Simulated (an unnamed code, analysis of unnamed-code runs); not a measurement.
**A hop of O in YPO4 (I4_1/amd), charge 0**

Aim: the barrier of one jump in YPO4 (I4_1/amd) at charge 0: V_O hop (2.6 Å). The model is a cell of 48 host atoms with 1 O taken out; O is the atom that moves.

Main program and level: unnamed code; plane-wave PAW DFT, PBEsol; nudged elastic band between two relaxed defect structures.

## Step 1: The structure

The cell holds 47 atoms: 8 Y, 8 P and 31 O. Its edges and angles: a = 9.138 Å, b = 9.138 Å, c = 9.746 Å, α = 57.8°, β = 57.8°, γ = 64.5°. It derives from YPO4 (space group I4_1/amd). Nearest the centre at fractional (0.876, 0.375, 0.212): P12 at 0.85 Å, O36 at 1.28 Å, O43 at 2.14 Å, O27 at 2.14 Å, O31 at 2.95 Å, O47 at 2.96 Å, O35 at 3.02 Å, O20 at 3.03 Å.

Structure file:

```xyz
47
Lattice="0.0000 6.8917 6.0014 6.8917 0.0000 6.0014 6.8917 6.8917 0.0000" Properties=species:S:1:pos:R:3 pbc="T T T"
Y     0.0000    0.0000    0.0000
Y     3.4458    3.4458    3.0007
Y     6.8917    6.8917    6.0014
Y    10.3375   10.3375    9.0021
Y    10.3375    6.8917    4.5010
Y     6.8917    3.4458    7.5017
Y     3.4458    6.8917    4.5010
Y     6.8917   10.3375    7.5017
P     6.8917    3.4458    4.5010
P    10.3375    6.8917    7.5017
P     6.8917   10.3375    4.5010
P     3.4458    6.8917    7.5017
P     3.4458    3.4458    0.0000
P     6.8917    6.8917    3.0007
P     3.4458    3.4458    6.0014
P     6.8917    6.8917    9.0021
O     6.8917    5.6828    2.0330
O    10.3375    9.1286    5.0337
O     6.8917    5.6828    8.0343
O     3.4458    9.1286    5.0337
O    11.5464    6.8917    6.5340
O     1.2089    3.4458    3.5333
O     8.1006   10.3375    9.5347
O     5.6828    3.4458    3.5333
O     9.1286    6.8917    6.5340
O    12.5744   10.3375    9.5347
O     2.2369    6.8917    6.5340
O    10.3375    4.6547    5.0337
O     6.8917    8.1006    2.0330
O     3.4458    4.6547    5.0337
O     6.8917    8.1006    8.0343
O     9.1286    3.4458    6.9691
O     5.6828    6.8917    3.9684
O     9.1286   10.3375    6.9691
O     5.6828    6.8917    9.9698
O     3.4458    1.2089    2.4680
O     6.8917    4.6547    5.4687
O    10.3375    8.1006    8.4694
O     6.8917   11.5464    5.4687
O     6.8917    2.2369    5.4687
O     3.4458    5.6828    2.4680
O     6.8917    9.1286    5.4687
O    10.3375   12.5744    8.4694
O     8.1006    6.8917    3.9684
O     4.6547    3.4458    6.9691
O     8.1006    6.8917    9.9698
O     4.6547   10.3375    6.9691
```

The cell's shortest repeat is 9.1 Å.

## Step 2: Relaxation of the start point, charge 0

A barrier is counted from a minimum, so both ends are relaxed first. Small random displacements break the symmetry of the ideal sites, so that the defect can distort if it gains by it.

q0.start/input.yaml reads:

```yaml
crystal:
  lattice:
    - [0.0, 6.89167441, 6.00136777]
    - [6.89167441, 0.0, 6.00136777]
    - [6.89167441, 6.89167441, 0.0]
  atoms:
    - { symbol: "Y", position: [0.0, 0.0, 0.0] }
    - { symbol: "Y", position: [0.25, 0.25, 0.25] }
    - { symbol: "Y", position: [0.5, 0.5, 0.5] }
    - { symbol: "Y", position: [0.75, 0.75, 0.75] }
    - { symbol: "Y", position: [0.125, 0.625, 0.875] }
    - { symbol: "Y", position: [0.375, 0.875, 0.125] }
    - { symbol: "Y", position: [0.625, 0.125, 0.375] }
    - { symbol: "Y", position: [0.875, 0.375, 0.625] }
    - { symbol: P, position: [0.125, 0.625, 0.375] }
    - { symbol: P, position: [0.375, 0.875, 0.625] }
    - { symbol: P, position: [0.625, 0.125, 0.875] }
    - { symbol: P, position: [0.875, 0.375, 0.125] }
    - { symbol: P, position: [0.0, 0.0, 0.5] }
    - { symbol: P, position: [0.25, 0.25, 0.75] }
    - { symbol: P, position: [0.5, 0.5, 0.0] }
    - { symbol: P, position: [0.75, 0.75, 0.25] }
    - { symbol: O, position: [0.0816684, 0.25708383, 0.74291617] }
    - { symbol: O, position: [0.3316684, 0.50708383, 0.99291617] }
    - { symbol: O, position: [0.5816684, 0.75708383, 0.24291617] }
    - { symbol: O, position: [0.8316684, 0.00708383, 0.49291617] }
    - { symbol: O, position: [0.2066684, 0.88208383, 0.7933316] }
    - { symbol: O, position: [0.4566684, 0.13208383, 0.0433316] }
    - { symbol: O, position: [0.9566684, 0.63208383, 0.5433316] }
    - { symbol: O, position: [0.13208383, 0.4566684, 0.36791617] }
    - { symbol: O, position: [0.38208383, 0.7066684, 0.61791617] }
    - { symbol: O, position: [0.63208383, 0.9566684, 0.86791617] }
    - { symbol: O, position: [0.88208383, 0.2066684, 0.11791617] }
    - { symbol: O, position: [0.00708383, 0.8316684, 0.6683316] }
    - { symbol: O, position: [0.25708383, 0.0816684, 0.9183316] }
    - { symbol: O, position: [0.50708383, 0.3316684, 0.1683316] }
    - { symbol: O, position: [0.75708383, 0.5816684, 0.4183316] }
    - { symbol: O, position: [0.1683316, 0.99291617, 0.3316684] }
    - { symbol: O, position: [0.4183316, 0.24291617, 0.5816684] }
    - { symbol: O, position: [0.6683316, 0.49291617, 0.8316684] }
    - { symbol: O, position: [0.9183316, 0.74291617, 0.0816684] }
    - { symbol: O, position: [0.0433316, 0.36791617, 0.13208383] }
    - { symbol: O, position: [0.2933316, 0.61791617, 0.38208383] }
    - { symbol: O, position: [0.5433316, 0.86791617, 0.63208383] }
    - { symbol: O, position: [0.7933316, 0.11791617, 0.88208383] }
    - { symbol: O, position: [0.11791617, 0.7933316, 0.2066684] }
    - { symbol: O, position: [0.36791617, 0.0433316, 0.4566684] }
    - { symbol: O, position: [0.61791617, 0.2933316, 0.7066684] }
    - { symbol: O, position: [0.86791617, 0.5433316, 0.9566684] }
    - { symbol: O, position: [0.24291617, 0.4183316, 0.75708383] }
    - { symbol: O, position: [0.49291617, 0.6683316, 0.00708383] }
    - { symbol: O, position: [0.74291617, 0.9183316, 0.25708383] }
    - { symbol: O, position: [0.99291617, 0.1683316, 0.50708383] }
basis:
  ecutwfc: 420
  xc_grid: 2
hamiltonian:
  xc: pbesol
kpoints:
  mp_grid: { grid: [1, 1, 1] }
scf:
  occupations: { method: fixed }
  max_iter: 100
output:
  forces: true
relax:
  f_tol: 0.02
  max_steps: 70
  random_displacement: { amplitude: 0.03, seed: 1003 }
```

Started as:

```console
$ dft run input.yaml --threads 4 --pin off --max-ram 7536MiB --backend cpu --events-out ev --progress --plain --runs-dir out
```

Numbers of over 12 decimals in the logs are rounded to 6 here.

What it wrote:

```text
[... repeated set-up lines and file paths are left out, and long positions are rounded to six places ...]
The last accepted step is kept in <dir> (removed where the run ends without a failure and the disk answers)
Engine: dft, aarch64-unknown-linux-gnu
Pseudopotentials: kind: paw
Pseudopotential: Y, paw, valence charge 11, recommended cutoff 420 eV (normal), Y.paw
Pseudopotential: P, paw, valence charge 5, recommended cutoff 420 eV (normal), P.paw
Pseudopotential: O, paw, valence charge 6, recommended cutoff 420 eV (normal), O.paw
Functional definition: PBEsol
  exchange = pbesol_x
  correlation = pbesol_c
Crystal: 47 atoms, lattice volume = 570.072 Å³
Basis set: ecut = 420 eV, 11153 PW (Γ), exchange–correlation on 128×128×144 points (8 copies of the dense FFT grid, shifted against one another)
Bands: 204, of which v1, the nominal top of the filled ones, is band 157 counted from 1 (156 counted from 0)
Symmetry: 1 space group operations
k-points: 1
Non-local potential: Y, projectors of the file, l = 0: 3, l = 1: 2, l = 2: 2, l = 3: 1
Non-local potential: P, projectors of the file, l = 0: 2, l = 1: 2, l = 2: 2
Non-local potential: O, projectors of the file, l = 0: 2, l = 1: 2, l = 2: 1
PAW form: soft (Blöchl's): semilocal exchange-correlation on the pseudo side does not see the compensation charge
PAW frozen core: Y, regenerated for the run's functional, and the local potential with it (the file was generated under x = pbe(κ = 0.804, μ = 0.219515), c = pbe(β = 0.066725))
PAW frozen core: P, regenerated for the run's functional, and the local potential with it (the file was generated under x = pbe(κ = 0.804, μ = 0.219515), c = pbe(β = 0.066725))
PAW frozen core: O, regenerated for the run's functional, and the local potential with it (the file was generated under x = pbe(κ = 0.804, μ = 0.219515), c = pbe(β = 0.066725))
PAW one-centre angular grid: Y, 590 points (default); XC on 64 Gauss nodes
PAW one-centre angular grid: P, 110 points (default); XC on 64 Gauss nodes
PAW one-centre angular grid: O, 110 points (default); XC on 64 Gauss nodes
Initial density: superposition of atomic densities (neutral atoms: chi_scale 0, normalization atom), corrected by the library's trained network
Initial wavefunctions: pseudopotential atomic-orbital guess
Functional: x = pbesol(κ = 0.804, μ = 0.123457), c = pbesol(β = 0.046)
SCF iter   1: F=—  HF=-53732.175328 eV  |F-HF|=—  |Δ(HF+E_count)|=         —  Δρ=1.48e-2  dr2=1.06e0  ethr=1.77e-3  ⟨swp⟩=7.0  Hψ=775  notcnv=0  defer=44
preconditioner: auto → Resta (q_TF=auto, 2.470 Å⁻¹)  ε∞=3.7  [insulator: Δε(μ)=3.791 eV  Ē_g=16.486 eV  n_scr=152 (ndim 8)  ℏωp=26.8 eV  f_vac=0.037  ε∞_Penn≈3.7]
SCF iter   2: F=—  HF=-53731.895730 eV  |F-HF|=—  |Δ(HF+E_count)|=   2.80e-1  Δρ=2.70e-3  dr2=4.26e-2  ethr=3.38e-4  ⟨swp⟩=3.0  Hψ=310  notcnv=0  defer=45
SCF iter   3: F=—  HF=-53731.892357 eV  |F-HF|=—  |Δ(HF+E_count)|=   3.37e-3  Δρ=1.39e-3  dr2=1.59e-2  ethr=1.36e-5  ⟨swp⟩=4.0  Hψ=237  notcnv=0  defer=43
automatic band count: iteration 3 solves 202 bands in place of 204: the levels show a gap, and the empty bands left out lie too high to hold charge; the band table lists the bands solved (type scf.n_extra_bands for more)
SCF iter   4: F=—  HF=-53731.891002 eV  |F-HF|=—  |Δ(HF+E_count)|=   1.36e-3  Δρ=7.24e-4  dr2=4.69e-3  ethr=5.07e-6  ⟨swp⟩=3.0  Hψ=230  notcnv=0  defer=43
SCF iter   5: F=—  HF=-53731.891436 eV  |F-HF|=—  |Δ(HF+E_count)|=   4.34e-4  Δρ=2.23e-4  dr2=3.97e-4  ethr=1.49e-6  ⟨swp⟩=3.0  Hψ=298  notcnv=0  defer=43
SCF iter   6: F=—  HF=-53731.891377 eV  |F-HF|=—  |Δ(HF+E_count)|=   5.90e-5  Δρ=5.38e-5  dr2=1.81e-5  ethr=1.27e-7  ⟨swp⟩=2.0  Hψ=308  notcnv=0  defer=43
SCF iter   7: F=-53731.891385 eV  HF=-53731.891386 eV  |F-HF|=5.40e-7  |Δ(HF+E_count)|=   8.67e-6  Δρ=2.05e-5  dr2=1.97e-6  ethr=3.18e-9  ⟨swp⟩=6.0  Hψ=676  notcnv=0
SCF 1 converged in 7 iterations: F = -53731.891385 eV  dr2 = 1.97e-6
  greatest PAW one-centre occupation: 0.993 electrons in one spin orbital (limit 2), on the Y atom at site 4 (counted from 0), in its partial waves of l = 0
relax step   1: F+E_penalty+E_count = -53731.89138515 eV  Δ(F+E_penalty+E_count) = +0.000e0 eV  max|allowed force component| = 4.116e0 eV/Å  Δτ_max = 0.0000 Å  (7 SCF iters, dr2 threshold 1.00e-5 eV, accepted)
[... the SCF cycles and remarks between the steps are left out from here to the last step ...]
relax step   2: F+E_penalty+E_count = -53732.54497102 eV  Δ(F+E_penalty+E_count) = -6.536e-1 eV  max|allowed force component| = 1.781e0 eV/Å  Δτ_max = 0.1716 Å  (6 SCF iters, dr2 threshold 1.00e-4 eV, accepted)
relax step   3: F+E_penalty+E_count = -53732.81059011 eV  Δ(F+E_penalty+E_count) = -2.656e-1 eV  max|allowed force component| = 4.641e-1 eV/Å  Δτ_max = 0.2000 Å  (6 SCF iters, dr2 threshold 1.00e-4 eV, accepted)
relax step   4: F+E_penalty+E_count = -53732.87388786 eV  Δ(F+E_penalty+E_count) = -6.330e-2 eV  max|allowed force component| = 1.725e-1 eV/Å  Δτ_max = 0.1178 Å  (6 SCF iters, dr2 threshold 1.46e-5 eV, accepted)
relax step   5: F+E_penalty+E_count = -53732.88693937 eV  Δ(F+E_penalty+E_count) = -1.305e-2 eV  max|allowed force component| = 7.737e-2 eV/Å  Δτ_max = 0.0246 Å  (6 SCF iters, dr2 threshold 2.02e-6 eV, accepted)
relax step   6: F+E_penalty+E_count = -53732.88876797 eV  Δ(F+E_penalty+E_count) = -1.829e-3 eV  max|allowed force component| = 2.285e-2 eV/Å  Δτ_max = 0.0137 Å  (5 SCF iters, dr2 threshold 8.27e-7 eV, accepted)
SCF iter   1: F=—  HF=-53732.887601 eV  |F-HF|=—  |Δ(HF+E_count)|=         —  Δρ=1.74e-4  dr2=8.10e-5  ethr=2.70e-7  ⟨swp⟩=3.0  Hψ=376  notcnv=0  defer=43
automatic band count: iteration 1 solves 202 bands in place of 204: the levels show a gap, and the empty bands left out lie too high to hold charge; the band table lists the bands solved (type scf.n_extra_bands for more)
SCF iter   2: F=—  HF=-53732.888856 eV  |F-HF|=—  |Δ(HF+E_count)|=   1.26e-3  Δρ=9.32e-5  dr2=2.31e-5  ethr=2.58e-8  ⟨swp⟩=2.0  Hψ=255  notcnv=0  defer=43
SCF iter   3: F=—  HF=-53732.888852 eV  |F-HF|=—  |Δ(HF+E_count)|=   3.57e-6  Δρ=3.25e-5  dr2=4.54e-6  ethr=7.37e-9  ⟨swp⟩=2.0  Hψ=278  notcnv=0  defer=43
SCF iter   4: F=—  HF=-53732.888851 eV  |F-HF|=—  |Δ(HF+E_count)|=   1.01e-6  Δρ=6.11e-6  dr2=1.48e-7  ethr=1.45e-9  ⟨swp⟩=2.0  Hψ=281  notcnv=0  defer=43
SCF iter   5: F=-53732.888851 eV  HF=-53732.888851 eV  |F-HF|=2.02e-9  |Δ(HF+E_count)|=   4.99e-8  Δρ=2.00e-6  dr2=1.96e-8  ethr=3.18e-11  ⟨swp⟩=5.0  Hψ=595  notcnv=0
SCF 7 converged in 5 iterations: F = -53732.888851 eV  dr2 = 1.96e-8
relax step   7: F+E_penalty+E_count = -53732.88885141 eV  Δ(F+E_penalty+E_count) = -8.345e-5 eV  max|allowed force component| = 3.191e-3 eV/Å  Δτ_max = 0.0019 Å  (5 SCF iters, accepted)
SCF converged after 5 iterations
Free energy (F): -53732.888851 eV
Harris-Foulkes:  -53732.888851 eV  (|F-HF|=2.02e-9)
Internal energy: -53732.888851 eV  (E = F + TS)
E sigma→0 (E₀):  -53732.888851 eV
Fermi energy:    7.766200 eV
--- Per-component energies (eV) ---
  E_band       = -1210.589154
  E_kinetic    = 8560.419413
  E_local      = -16899.798537  (includes V_loc(G=0)·N_el)
  E_nonlocal   = 2152.213744
  E_hartree    = 5808.062163
  E_xc         = -4158.168058
  E_vxc        = -5018.641636  (∫ρ·V_xc dr)
  E_paw        = -31356.117594  (= ΣΔE_a)
  E_vpaw       = -1620.984504  (= ΣTr[D̂ρ^β])
  E_aug_tail   = 0.077930  (compensation charges beyond the density's cutoff)
  E_ewald      = -17842.230788
  E_core_change = 2.652876  (= ΣΔE_core)
  E_smearing   = -0.000000  (= −TS)
  E_closure    = 0.000000  (closes the sum)
  Σ components = -53732.888851   (vs F -53732.888851, Δ=0.00e0)
--- Forces (eV/Å), atoms counted from 1 ---
  atom   1  Y     -0.00160244     0.00004266     0.00161803
  atom   2  Y      0.00021526     0.00006230    -0.00032628
  [... 2 atoms left out ...]
  atom   5  Y     -0.00150828    -0.00006239     0.00148964
  [... 1 atom left out ...]
  atom   7  Y     -0.00002221    -0.00006548    -0.00019174
  [... 4 atoms left out ...]
  atom  12  P      0.00114880    -0.00154848    -0.00319178
  [... 7 atoms left out ...]
  atom  20  O      0.00080222    -0.00009608     0.00042471
  [... 6 atoms left out ...]
  atom  27  O      0.00246966     0.00024023    -0.00016611
  [... 3 atoms left out ...]
  atom  31  O     -0.00027727     0.00031362    -0.00019996
  [... 3 atoms left out ...]
  atom  35  O      0.00056158     0.00000345     0.00088857
  atom  36  O     -0.00020744     0.00039465     0.00124629
  [... 6 atoms left out ...]
  atom  43  O     -0.00016389    -0.00043739     0.00131148
  [... 3 atoms left out ...]
  atom  47  O     -0.00027317    -0.00023948    -0.00071358
  max |Σ_I F_I| component: 4.57e-5 eV/Å
--- Relaxed structure (7 steps of the walk, 7 accepted, 0 SCFs on fresh bases) ---
  F+E_penalty+E_count = -53732.88885141 eV   max|allowed force component| = 3.191e-3 eV/Å
  atoms:
    - { symbol: Y, position: [0.000820, 0.002857, -0.000130] }
    - { symbol: Y, position: [0.247934, 0.252072, 0.248592] }
    [... 2 atoms left out ...]
    - { symbol: Y, position: [0.122689, 0.620801, 0.878004] }
    [... 1 atom left out ...]
    - { symbol: Y, position: [0.627838, 0.119613, 0.372859] }
    [... 4 atoms left out ...]
    - { symbol: P, position: [0.859329, 0.379030, 0.141388] }
    [... 7 atoms left out ...]
    - { symbol: O, position: [0.829141, 0.011504, 0.493842] }
    [... 6 atoms left out ...]
    - { symbol: O, position: [0.878301, 0.207320, 0.122396] }
    [... 3 atoms left out ...]
    - { symbol: O, position: [0.759128, 0.576894, 0.416177] }
    [... 3 atoms left out ...]
    - { symbol: O, position: [0.920541, 0.743538, 0.080158] }
    - { symbol: O, position: [0.044111, 0.367631, 0.132151] }
    [... 6 atoms left out ...]
    - { symbol: O, position: [0.868537, 0.543189, 0.956614] }
    [... 3 atoms left out ...]
    - { symbol: O, position: [0.993431, 0.168822, 0.507519] }
```

It took 17 s on 4 threads of Arm Neoverse V1, shared host; peak memory 0.69 GiB.

Relaxation path:

```tsv
step	energy less that of the first step (eV)	largest force component (eV/Å)
1	0.0000	4.1159
2	-0.6536	1.7810
3	-0.9192	0.4641
4	-0.9825	0.1725
5	-0.9956	0.0774
6	-0.9974	0.0228
7	-0.9975	0.0032
```

The atoms that moved most (Å, from the sites as typed, ahead of the random displacement, the mean shift of all atoms taken out):

```tsv
atom	dx	dy	dz	length
P12	0.142	0.000	-0.074	0.160
O33	-0.021	0.000	0.063	0.067
Y7	-0.051	0.000	-0.020	0.055
O19	-0.047	0.006	-0.021	0.052
O31	-0.047	-0.006	-0.021	0.051
O29	-0.040	-0.002	0.030	0.050
O17	-0.040	0.002	0.030	0.050
Y5	-0.007	0.000	-0.043	0.044
```

Neighbours of O36 at the end:

```tsv
atom	distance (Å)
P12	1.602
Y2	2.270
Y5	2.330
O43	2.420
O27	2.582
O18	2.769
O32	2.942
O47	2.955
O35	2.956
O44	2.983
```

This step gave:

| Item | Value |
| --- | --- |
| free energy | -53732.8889 eV |
| largest move from the ideal geometry of this structure, a common shift of the far atoms taken out | 0.1600 Å |

The relaxation gained 0.997 eV and ended with a largest force component of 0.0032 eV/Å.

## Step 3: Relaxation of the end point, charge 0

The end point is relaxed in the same cell and settings, so that the two energies compare.

q0.end/input.yaml, as its differences from q0.start/input.yaml of step 2:

```diff
@@ -41,3 +41,3 @@
     - { symbol: O, position: [0.9183316, 0.74291617, 0.0816684] }
-    - { symbol: O, position: [0.0433316, 0.36791617, 0.13208383] }
+    - { symbol: O, position: [-0.291796, 0.382851, 0.291796] }
     - { symbol: O, position: [0.2933316, 0.61791617, 0.38208383] }
```

What it wrote:

```text
[...]
Crystal: 47 atoms, lattice volume = 570.072 Å³
Basis set: ecut = 420 eV, 11153 PW (Γ), exchange–correlation on 128×128×144 points (8 copies of the dense FFT grid, shifted against one another)
Bands: 204, of which v1, the nominal top of the filled ones, is band 157 counted from 1 (156 counted from 0)
Symmetry: 1 space group operations
k-points: 1
[...]
SCF iter   1: F=—  HF=-53732.356557 eV  |F-HF|=—  |Δ(HF+E_count)|=         —  Δρ=1.47e-2  dr2=1.00e0  ethr=1.77e-3  ⟨swp⟩=7.0  Hψ=791  notcnv=0  defer=44
[...]
SCF iter   7: F=-53732.087449 eV  HF=-53732.087449 eV  |F-HF|=6.87e-7  |Δ(HF+E_count)|=   5.74e-6  Δρ=1.92e-5  dr2=1.71e-6  ethr=3.18e-9  ⟨swp⟩=6.0  Hψ=609  notcnv=0
SCF 1 converged in 7 iterations: F = -53732.087449 eV  dr2 = 1.71e-6
[...]
max |Σ_I F_I| component: 1.34e-4 eV/Å
--- Relaxed structure (6 steps of the walk, 6 accepted, 0 SCFs on fresh bases) ---
  F+E_penalty+E_count = -53732.88883084 eV   max|allowed force component| = 9.529e-3 eV/Å
  atoms:
    - { symbol: Y, position: [-0.000459, 0.001997, 0.002010] }
    - { symbol: Y, position: [0.253204, 0.246951, 0.252852] }
[...]
- { symbol: Y, position: [0.123723, 0.630346, 0.869522] }
    [... 1 atom left out ...]
    - { symbol: Y, position: [0.628894, 0.129096, 0.370734] }
[...]
- { symbol: P, position: [0.892191, 0.370878, 0.128969] }
[...]
- { symbol: O, position: [0.831035, 0.006374, 0.493449] }
[...]
- { symbol: O, position: [0.882977, 0.206754, 0.117526] }
    [... 3 atoms left out ...]
    - { symbol: O, position: [0.758218, 0.581033, 0.418992] }
    [... 3 atoms left out ...]
    - { symbol: O, position: [0.922472, 0.738408, 0.083707] }
    - { symbol: O, position: [-0.292592, 0.382304, 0.293096] }
    [... 6 atoms left out ...]
    - { symbol: O, position: [0.873275, 0.542612, 0.957230] }
    [... 3 atoms left out ...]
    - { symbol: O, position: [0.992443, 0.173079, 0.501359] }
[key lines of the parts left out:]
SCF converged after 6 iterations
Free energy (F): -53732.888831 eV
Fermi energy:    7.767250 eV
```

Elapsed: 15 s, on 4 threads; peak memory 0.69 GiB.

The steps of the relaxation:

```tsv
step	energy less that of the first step (eV)	largest force component (eV/Å)
1	0.0000	2.9047
2	-0.5262	1.6865
3	-0.7068	0.8323
4	-0.7928	0.1537
5	-0.8008	0.0365
6	-0.8014	0.0095
```

The atoms that moved most (Å, from the sites as typed, ahead of the random displacement, the mean shift of all atoms taken out):

```tsv
atom	dx	dy	dz	length
P12	0.000	0.141	0.074	0.159
O18	0.000	-0.022	-0.063	0.066
Y5	0.000	-0.051	0.020	0.055
O32	0.005	-0.048	0.021	0.052
O47	-0.006	-0.048	0.021	0.052
O45	-0.003	-0.040	-0.030	0.050
O34	0.002	-0.040	-0.030	0.050
Y7	0.000	-0.007	0.044	0.044
```

Neighbours of O36 at the end:

```tsv
atom	distance (Å)
P12	1.602
Y3	2.270
Y7	2.330
O27	2.420
O43	2.582
O33	2.769
O19	2.942
O31	2.955
O20	2.957
O30	2.982
```

Numbers from this step:

```
free energy                                                                                       : -53732.8888 eV
largest move from the ideal geometry of this structure, a common shift of the far atoms taken out : 0.1591 Å
```

The relaxation gained 0.801 eV and ended with a largest force component of 0.0095 eV/Å. The end lies within 1 meV of the start.

(Continued in part 2 of 3.)

[Logs are printed without paths, hosts, clocks, repeated set-up lines and the standing remarks that a program may print on its own settings, such as how far it seeks lower states.]

[Hosts, paths, dates, database ids (printed as entryN), source tags and the programs' standing remarks are cut or masked in the printed files.]
